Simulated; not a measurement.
# NbAgO3 (Pm-3m): following an unstable mode, part 2 of 3

Which phase does NbAgO3 (Pm-3m) fall into along its unstable mode, and how much energy does it gain?

DFT PBEsol, scalar-relativistic, plane waves, PAW; PAW set soft_1.

So far, highest frequency on the path or at a solved wavevector (cm⁻¹): step 2 (phonons on a q mesh) 924. Also lowest frequency on the path (cm⁻¹): step 2 -179.

### Step 5. Energy along the mode, all amplitudes (two of the runs are shown above)

An imaginary frequency means negative curvature, so the energy should fall and then rise again as anharmonic terms take over.

This step gave:

```
depth at the lowest point sampled  : 2.339 meV/atom
largest atomic shift at that point : 0.08 Å
```

Energy from the parent against largest atomic shift:

| largest atomic shift (Å) | energy from the parent (meV/atom) |
| --- | --- |
| 0.0000 | 0 |
| 0.0400 | -1.00 |
| 0.0800 | -2.34 |
| 0.1400 | 4.28 |

Displacement at unit largest shift by atom:

| atom | x (Å) | y (Å) | z (Å) | size |
| --- | --- | --- | --- | --- |
| Nb1 | 0.00 | 0.44 | 0.00 | 0.44 |
| Ag2 | 0.00 | 0.04 | 0.00 | 0.04 |
| O3 | 0.00 | -1.00 | 0.00 | 1.00 |
| O4 | 0.00 | -0.84 | 0.00 | 0.84 |
| O5 | 0.00 | -1.00 | 0.00 | 1.00 |

The lowest of the steps tried is at 0.08 Å, 2.34 meV/atom below the parent; the bottom of the well need not coincide with a step.

### Step 6. Relaxing from the distorted cell

Starting from the lowest point found, all atoms and the cell are let go, so that strain and other modes of the same symmetry can join in.

File input.yaml:

```yaml
crystal:
  lattice:
    - [3.9502618676, 0.0, 0.0]
    - [0.0, 3.9502618676, 0.0]
    - [0.0, 0.0, 3.9502618676]
  atoms:
    - { symbol: Nb, position: [0.0, 0.008867582, 0.0] }
    - { symbol: Ag, position: [0.5, 0.5009037223, 0.5] }
    - { symbol: O, position: [0.5, -0.020251822, 0.0] }
    - { symbol: O, position: [0.0, 0.4829164352, 0.0] }
    - { symbol: O, position: [0.0, -0.020251822, 0.5] }
kpoints:
  mp_grid: { grid: [8, 8, 8] }
hamiltonian:
  xc: pbesol
  pseudopotentials: { kind: paw, paw: { folder: soft_1 }, xc_functional: pbe }
scf:
  occupations: { method: fixed }
output:
  forces: true
  stress: true
  eigenvalues: true
  write_density: true
  write_potential: true
  elf: true
  volumetric_format: npy
relax:
  adjacent_minimum: "off"
  f_tol: 0.002
  max_steps: 120
  cell: { stress_tol: 0.03 }
```

Launch:

```
> dft run input.yaml --threads 4 --pin off --max-ram 10240MiB --backend cpu --events-out ev --progress --plain --runs-dir out
```

Numbers of over 12 decimals in the logs are rounded to 6 here.

What it wrote:

```text
[...]
Crystal: 5 atoms, lattice volume = 61.642 Å³
Basis set: ecut = 420 eV, 1213 PW (Γ), exchange–correlation on 54×54×54 points (8 copies of the dense FFT grid, shifted against one another)
Bands: 30, of which v1, the nominal top of the filled ones, is band 25 counted from 1 (24 counted from 0)
Symmetry: 8 space group operations
[...]
k-points: 75 of 512 (time reversal used)
[...]
SCF iter   1: F=—  HF=-13702.988999 eV  |F-HF|=—  |Δ(HF+E_count)|=         —  Δρ=8.25e-2  dr2=4.58e0  ethr=3.10e-3  ⟨swp⟩=4.0  Hψ=7201  notcnv=0  defer=130
[...]
SCF iter   9: F=-13701.853321 eV  HF=-13701.853321 eV  |F-HF|=9.23e-9  |Δ(HF+E_count)|=   5.26e-7  Δρ=8.87e-6  dr2=4.64e-8  ethr=2.00e-10  ⟨swp⟩=13.8  Hψ=15965  notcnv=0
SCF 1 converged in 9 iterations: F = -13701.853321 eV  dr2 = 4.64e-8
[...]
relax step   1: F+E_penalty+E_count = -13701.85332129 eV  Δ(F+E_penalty+E_count) = +0.000e0 eV  max|allowed force component| = 1.782e-1 eV/Å  Δτ_max = 0.0000 Å  P = +0.667 GPa  Ω = 61.642 Å³  (9 SCF iters, dr2 threshold 1.00e-7 eV, accepted)
Crystal: 5 atoms, lattice volume = 61.829 Å³
[...]
iter 1 solved again at ethr=2.84e-6 eV; its pass at ethr=3.10e-3 eV (dr2=1.42e-3 eV) is discarded
[...]
SCF iter   5: F=-13701.859086 eV  HF=-13701.859087 eV  |F-HF|=3.14e-7  |Δ(HF+E_count)|=   1.02e-7  Δρ=2.97e-5  dr2=4.84e-7  ethr=1.00e-9  ⟨swp⟩=14.9  Hψ=18795  notcnv=0
SCF 2 converged in 5 iterations: F = -13701.859086 eV  dr2 = 4.84e-7
relax step   2: F+E_penalty+E_count = -13701.85908649 eV  Δ(F+E_penalty+E_count) = -5.765e-3 eV  max|allowed force component| = 1.068e-1 eV/Å  Δτ_max = 0.0119 Å  P = -0.117 GPa  Ω = 61.829 Å³  energy of the carried Pulay correction = -4.581e-4 eV  (5 SCF iters, dr2 threshold 5.00e-7 eV, accepted)
Crystal: 5 atoms, lattice volume = 61.747 Å³
Basis set: ecut = 420 eV, 1221 PW (Γ), exchange–correlation on 54×54×54 points (8 copies of the dense FFT grid, shifted against one another)
[...]
SCF iter   6: F=-13701.862675 eV  HF=-13701.862675 eV  |F-HF|=1.48e-7  |Δ(HF+E_count)|=   2.57e-8  Δρ=2.00e-5  dr2=2.23e-7  ethr=1.00e-9  ⟨swp⟩=14.7  Hψ=18127  notcnv=0
SCF 3 converged in 6 iterations: F = -13701.862675 eV  dr2 = 2.23e-7
relax step   3: F+E_penalty+E_count = -13701.86267534 eV  Δ(F+E_penalty+E_count) = -3.589e-3 eV  max|allowed force component| = 2.282e-1 eV/Å  Δτ_max = 0.0332 Å  P = +0.197 GPa  Ω = 61.747 Å³  energy of the carried Pulay correction = -2.585e-4 eV  (6 SCF iters, dr2 threshold 5.00e-7 eV, accepted)
[... from here on, the SCF cycles and remarks between the steps are left out ...]
relax step   4: F+E_penalty+E_count = -13701.86421341 eV  Δ(F+E_penalty+E_count) = -1.538e-3 eV  max|allowed force component| = 2.424e-1 eV/Å  Δτ_max = 0.0189 Å  P = -0.205 GPa  Ω = 61.915 Å³  energy of the carried Pulay correction = -6.702e-4 eV  (6 SCF iters, dr2 threshold 5.00e-7 eV, accepted)
relax step   5: F+E_penalty+E_count = -13701.86674019 eV  Δ(F+E_penalty+E_count) = -2.527e-3 eV  max|allowed force component| = 1.881e-1 eV/Å  Δτ_max = 0.0433 Å  P = +0.711 GPa  Ω = 61.867 Å³  energy of the carried Pulay correction = -5.515e-4 eV  (7 SCF iters, dr2 threshold 5.00e-7 eV, accepted)
relax step   6: F+E_penalty+E_count = -13701.86822054 eV  Δ(F+E_penalty+E_count) = -1.480e-3 eV  max|allowed force component| = 4.485e-2 eV/Å  Δτ_max = 0.0229 Å  P = -0.027 GPa  Ω = 62.038 Å³  energy of the carried Pulay correction = -9.702e-4 eV  (6 SCF iters, dr2 threshold 5.00e-7 eV, accepted)
relax step   7: F+E_penalty+E_count = -13701.86814965 eV  Δ(F+E_penalty+E_count) = +7.090e-5 eV  max|allowed force component| = 1.957e-2 eV/Å  Δτ_max = 0.0031 Å  P = -0.013 GPa  Ω = 62.073 Å³  energy of the carried Pulay correction = -1.054e-3 eV  (5 SCF iters, dr2 threshold 1.26e-7 eV, accepted)
relax step   8: F+E_penalty+E_count = -13701.86824855 eV  Δ(F+E_penalty+E_count) = -9.890e-5 eV  max|allowed force component| = 4.695e-3 eV/Å  Δτ_max = 0.0023 Å  P = -0.015 GPa  Ω = 62.062 Å³  energy of the carried Pulay correction = -1.028e-3 eV  (4 SCF iters, dr2 threshold 1.29e-7 eV, accepted)
relax step   9: F+E_penalty+E_count = -13701.86827453 eV  Δ(F+E_penalty+E_count) = -2.598e-5 eV  max|allowed force component| = 1.295e-3 eV/Å  Δτ_max = 0.0009 Å  P = +0.008 GPa  Ω = 62.053 Å³  energy of the carried Pulay correction = -1.007e-3 eV  (6 SCF iters, dr2 threshold 2.87e-9 eV, accepted)
relax step  10: F+E_penalty+E_count = -13701.86987025 eV  Δ(F+E_penalty+E_count) = -1.596e-3 eV  max|allowed force component| = 1.641e-3 eV/Å  Δτ_max = 0.0000 Å  P = +0.043 GPa  Ω = 62.053 Å³  stress off target by 1.45e-1 GPa  SCF on the basis re-selected at this cell (its energy is not comparable with the rows above)  (7 SCF iters)
relax step  11: F+E_penalty+E_count = -13701.86982421 eV  Δ(F+E_penalty+E_count) = +4.604e-5 eV  max|allowed force component| = 9.366e-4 eV/Å  Δτ_max = 0.0015 Å  P = -0.019 GPa  Ω = 62.084 Å³  energy of the carried Pulay correction = -7.232e-5 eV  (5 SCF iters, dr2 threshold 5.28e-8 eV, accepted)
[...]
SCF iter   7: F=-13701.869889 eV  HF=-13701.869889 eV  |F-HF|=0.00e0  |Δ(HF+E_count)|=  1.09e-11  Δρ=6.41e-8  dr2=7.39e-13  ethr=1.00e-12  ⟨swp⟩=5.0  Hψ=9081  notcnv=0
SCF 12 converged in 7 iterations: F = -13701.869889 eV  dr2 = 7.39e-13
relax step  12: F+E_penalty+E_count = -13701.86988948 eV  Δ(F+E_penalty+E_count) = -6.527e-5 eV  max|allowed force component| = 9.012e-4 eV/Å  Δτ_max = 0.0000 Å  P = -0.019 GPa  Ω = 62.084 Å³  stress off target by 2.35e-2 GPa  SCF on the basis re-selected at this cell (its energy is not comparable with the rows above)  (7 SCF iters)
[...]
SCF converged after 7 iterations
Free energy (F): -13701.869889 eV
[...]
Internal energy: -13701.869889 eV  (E = F + TS)
E sigma→0 (E₀):  -13701.869889 eV
Fermi energy:    10.654453 eV
[...]
--- Forces (eV/Å), atoms counted from 1 ---
  atom   1  Nb    -0.00000000    -0.00022097     0.00000000
  atom   2  Ag     0.00000000     0.00090102     0.00000000
  atom   3  O      0.00000000    -0.00003371     0.00000000
  atom   4  O     -0.00000000    -0.00061354     0.00000000
  atom   5  O     -0.00000000    -0.00003371     0.00000000
  max |Σ_I F_I| component: 9.11e-7 eV/Å
--- Stress (GPa, compression-positive) ---
       -0.023546       0.000000       0.000000
        0.000000      -0.008453       0.000000
        0.000000       0.000000      -0.023546
  P = ⅓ Tr σ = -0.0185 GPa (-0.185 kbar)
--- Band table (eV; the first three rows and the last of 75) ---
  k-point 0: bands = [... 21 lower, 9.1821, 9.3511, 9.5334, 9.5334, 12.2244, 12.2521, 13.0172, 13.0172, ... 1 higher]
  k-point 1: bands = [... 21 lower, 9.2515, 9.5283, 9.6288, 9.7859, 12.6141, 12.6797, 13.0106, 13.0723, ... 1 higher]
  k-point 2: bands = [... 21 lower, 9.1887, 9.8756, 9.9106, 10.1127, 12.9967, 13.5469, 13.5764, 13.6477, ... 1 higher]
  k-point 74: bands = [... 21 lower, 9.2997, 10.2165, 10.2165, 10.3810, 13.7476, 15.6863, 15.6863, 16.1288, ... 1 higher]
--- Relaxed structure (10 steps of the walk, 10 accepted, 2 SCFs on fresh bases) ---
  F+E_penalty+E_count = -13701.86988948 eV   max|allowed force component| = 9.012e-4 eV/Å   (the final SCF, on the basis selected at the relaxed cell)
  cell:  # Å, volume = 62.0844 Å³
    - [3.924378, 0, 0.0]
    - [0, 4.031264, 0.0]
    - [0.0, 0.0, 3.924378]
  atoms:
    - { symbol: Nb, position: [0, 0.018117, 0.0] }
    - { symbol: Ag, position: [0.5, 0.522619, 0.5] }
    - { symbol: O, position: [0.5, -0.033146, 0.0] }
    - { symbol: O, position: [0, 0.477740, 0.0] }
    - { symbol: O, position: [0, -0.033146, 0.5] }
```

The job ended after 51 s (4 threads of Arm Neoverse V2, shared host; peak memory 0.5 GiB; 3.3 min of CPU time).

Relaxation path:

| step | energy less that of the first step (eV) | largest force component (eV/Å) | pressure (GPa) | volume (Å³) |
| --- | --- | --- | --- | --- |
| 1 | 0.0000 | 0.1782 | 0.67 | 61.64 |
| 2 | -0.0058 | 0.1068 | -0.12 | 61.83 |
| 3 | -0.0094 | 0.2282 | 0.20 | 61.75 |
| 4 | -0.0109 | 0.2424 | -0.21 | 61.92 |
| 5 | -0.0134 | 0.1881 | 0.71 | 61.87 |
| 6 | -0.0149 | 0.0449 | -0.03 | 62.04 |
| 7 | -0.0148 | 0.0196 | -0.01 | 62.07 |
| 8 | -0.0149 | 0.0047 | -0.02 | 62.06 |
| 9 | -0.0150 | 0.0013 | 0.01 | 62.05 |
| 10* | -0.0165 | 0.0016 | 0.04 | 62.05 |
| 11 | -0.0165 | 0.0009 | -0.02 | 62.08 |
| 12* | -0.0166 | 0.0009 | -0.02 | 62.08 |

Relaxation steps marked * repeat the geometry before them on a plane-wave basis chosen anew for their cell, so energy and pressure can jump there.

Forces are held to the 8 operations that the run works with; a distortion that breaks them can't arise in this run.

| conventional cell, symmetrised | before | after | change |
| --- | --- | --- | --- |
| a (Å) | 3.950 | 3.924 | -0.7 % |
| b (Å) | 3.950 | 3.924 | -0.7 % |
| c (Å) | 3.950 | 4.031 | +2.1 % |
| volume (Å³/atom) | 12.33 | 12.42 | +0.7 % |

The atoms that moved most (Å, as changes of fractional coordinates times the final cell):

| atom | dx | dy | dz | length |
| --- | --- | --- | --- | --- |
| Ag2 | 0.000 | 0.088 | 0.000 | 0.088 |
| O3 | 0.000 | -0.052 | 0.000 | 0.052 |
| O5 | 0.000 | -0.052 | 0.000 | 0.052 |
| Nb1 | 0.000 | 0.037 | 0.000 | 0.037 |
| O4 | 0.000 | -0.021 | 0.000 | 0.021 |

Numbers from this step:

- pressure: -0.01851 GPa
- gap on the k-mesh: 1.435 eV
- volume per atom: 12.42 Å³

ELF in the bc plane at fractional x = 1.000, with atoms of Nb and O within 0.2 Å of it. It is the smooth field of the valence electrons, not physical close to the nuclei.

Values, 13 rows by 14 columns, each cell a mean:
```
0.43 0.60 0.66 0.35 0.57 0.77 0.60 0.61 0.81 0.76 0.25 0.35 0.76 0.66
0.72 0.74 0.54 0.25 0.50 0.77 0.79 0.79 0.79 0.61 0.17 0.18 0.55 0.70
0.40 0.36 0.19 0.11 0.30 0.56 0.68 0.66 0.51 0.27 0.09 0.11 0.22 0.33
0.47 0.37 0.22 0.12 0.12 0.23 0.32 0.29 0.16 0.08 0.14 0.33 0.50 0.52
0.79 0.77 0.59 0.29 0.07 0.05 0.06 0.05 0.04 0.08 0.36 0.68 0.80 0.79
0.60 0.78 0.74 0.46 0.10 0.03 0.02 0.03 0.04 0.13 0.54 0.77 0.75 0.54
0.51 0.76 0.75 0.49 0.11 0.03 0.02 0.02 0.04 0.15 0.57 0.78 0.71 0.44
0.75 0.79 0.66 0.36 0.08 0.04 0.04 0.04 0.04 0.09 0.44 0.72 0.79 0.73
0.64 0.55 0.35 0.16 0.08 0.12 0.18 0.16 0.08 0.06 0.21 0.48 0.67 0.69
0.33 0.28 0.15 0.10 0.24 0.46 0.58 0.56 0.39 0.19 0.09 0.15 0.25 0.31
0.66 0.65 0.41 0.19 0.44 0.72 0.79 0.79 0.72 0.49 0.13 0.12 0.39 0.58
0.56 0.68 0.65 0.33 0.55 0.78 0.68 0.69 0.81 0.73 0.23 0.30 0.73 0.70
0.16 0.42 0.66 0.38 0.58 0.74 0.43 0.44 0.79 0.78 0.28 0.41 0.79 0.55
```
Columns run along b (4.0 Å), rows up along c (3.9 Å). Atoms in or near the plane, at fractional coordinates: Nb at (0.02, 0.00), O at (0.48, 0.00), O at (0.97, 0.50).

Valence density in the bc plane at fractional x = 1.000, with atoms of Nb and O within 0.2 Å of it. It is the smooth field of the valence electrons, not physical close to the nuclei.

Ten even steps from '0' (0.0 e/Å³) to '9' (7.5 e/Å³), each cell a mean:
```
66411377310136
54200133100023
11000000000001
10000000000001
31000000000023
73000000000148
84100000000159
52000000000035
11000000000011
11000000000001
33100111000012
66311366310035
66422499410146
```
Columns run along b (4.0 Å), rows up along c (3.9 Å). Atoms in or near the plane, at fractional coordinates: Nb at (0.02, 0.00), O at (0.48, 0.00), O at (0.97, 0.50).

Electrostatic potential energy in the bc plane at fractional x = 1.000, with atoms of Nb and O within 0.2 Å of it. With pseudopotentials it is smooth inside the atoms' cores, unlike the true potential.

Values in eV, 13 rows by 14 columns, each cell a mean:
```
-58 -56 -39 -16  -2 -19 -30 -30 -18   3   5  -9 -38 -53
-46 -42 -24  -6   6  -1 -14 -14   0  11   8  -1 -23 -39
-16 -13  -2   6  12  13  13  13  15  14  12   8  -2 -11
  0   4   8  11  14  15  16  16  16  16  14  12   7   1
-17  -4  12  14  15  16  16  16  16  16  15  11  -8 -19
-30 -19   9  15  16  16  16  16  16  16  15   3 -23 -33
-34 -21   8  15  16  16  16  16  16  16  15   1 -25 -36
-23 -10  12  15  16  16  16  16  16  16  15   9 -15 -24
 -3   5  11  13  15  16  16  16  16  16  15  13   5  -4
 -9  -6   2   8  13  14  14  14  15  15  13   9   2  -5
-35 -31 -15   0   9   8  -2  -2   9  13  10   3 -14 -28
-57 -54 -36 -13   0 -15 -27 -27 -14   5   6  -7 -34 -50
-58 -58 -44 -20  -7 -24 -37 -37 -22  -1   4 -12 -42 -56
```
Columns run along b (4.0 Å; values clipped at the 3rd and 97th percentile), rows up along c (3.9 Å). Atoms in or near the plane, at fractional coordinates: Nb at (0.02, 0.00), O at (0.48, 0.00), O at (0.97, 0.50).

The distorted start has space group P4mm; the relaxation ends in P4mm.

### Step 7. The new phase in its own primitive cell

The relaxed structure is symmetrised, reduced to its primitive cell and relaxed tightly, as its phonons need.

input.yaml, the sections that differ from step 6:

```yaml
crystal:
  lattice:
    - [3.9243775383, 0.0, 0.0]
    - [0.0, 3.9243775383, 0.0]
    - [0.0, 0.0, 4.0312639678]
  atoms:
    - { symbol: Nb, position: [0.0, 0.0, 0.9818833654] }
    - { symbol: Ag, position: [0.5, 0.5, 0.4773809128] }
    - { symbol: O, position: [0.5, 0.0, 0.0331459202] }
    - { symbol: O, position: [0.0, 0.0, 0.5222597859] }
    - { symbol: O, position: [0.0, 0.5, 0.0331459202] }
output:
  forces: true
  stress: true
  eigenvalues: true
relax:
  adjacent_minimum: "off"
  f_tol: 0.001
  max_steps: 60
  cell: { stress_tol: 0.01 }
# kpoints, hamiltonian, scf: as in step 6
```

What it wrote:

```text
[...]
Crystal: 5 atoms, lattice volume = 62.084 Å³
Basis set: ecut = 420 eV, 1221 PW (Γ), exchange–correlation on 54×54×54 points (8 copies of the dense FFT grid, shifted against one another)
Bands: 30, of which v1, the nominal top of the filled ones, is band 25 counted from 1 (24 counted from 0)
Symmetry: 8 space group operations
[...]
k-points: 75 of 512 (time reversal used)
[...]
--- Relaxed structure (2 steps of the walk, 2 accepted, 1 SCFs on fresh bases) ---
[...]
cell:  # Å, volume = 62.0786 Å³
    - [3.924213, 0.0, 0]
    - [0.0, 3.924213, 0.0]
    - [0, 0.0, 4.031226]
  atoms:
    - { symbol: Nb, position: [0, 0.0, 0.981899] }
    - { symbol: Ag, position: [0.500000, 0.500000, 0.477321] }
    - { symbol: O, position: [0.500000, 0.0, 0.033160] }
    - { symbol: O, position: [0, 0.0, 0.522276] }
    - { symbol: O, position: [0, 0.500000, 0.033160] }
[key lines of the parts left out:]
SCF converged after 8 iterations
Free energy (F): -13701.869887 eV
Fermi energy:    10.656072 eV
P = ⅓ Tr σ = 0.0022 GPa (0.022 kbar)
```

Elapsed: 12 s, on 4 threads; peak memory 0.49 GiB; 46 s of CPU time.

Little changed from the start: no atom moved by 0.005 Å and no cell edge by 0.1 %.

This step gave:

```
pressure           : 0.002160 GPa
direct gap on mesh : 1.653 eV
```

The largest force component left is 0.37 meV/Å and the pressure is 0.002 GPa, within the tolerances set. The cell now holds 12.42 Å³/atom.

[end of part 2 of 3]

[Logs are printed without paths, hosts, clocks, repeated set-up lines and the standing remarks that a program may print on its own settings, such as how far it seeks lower states.]

[Hosts, paths, dates, database ids (printed as entryN), source tags and the programs' standing remarks are cut or masked in the printed files.]
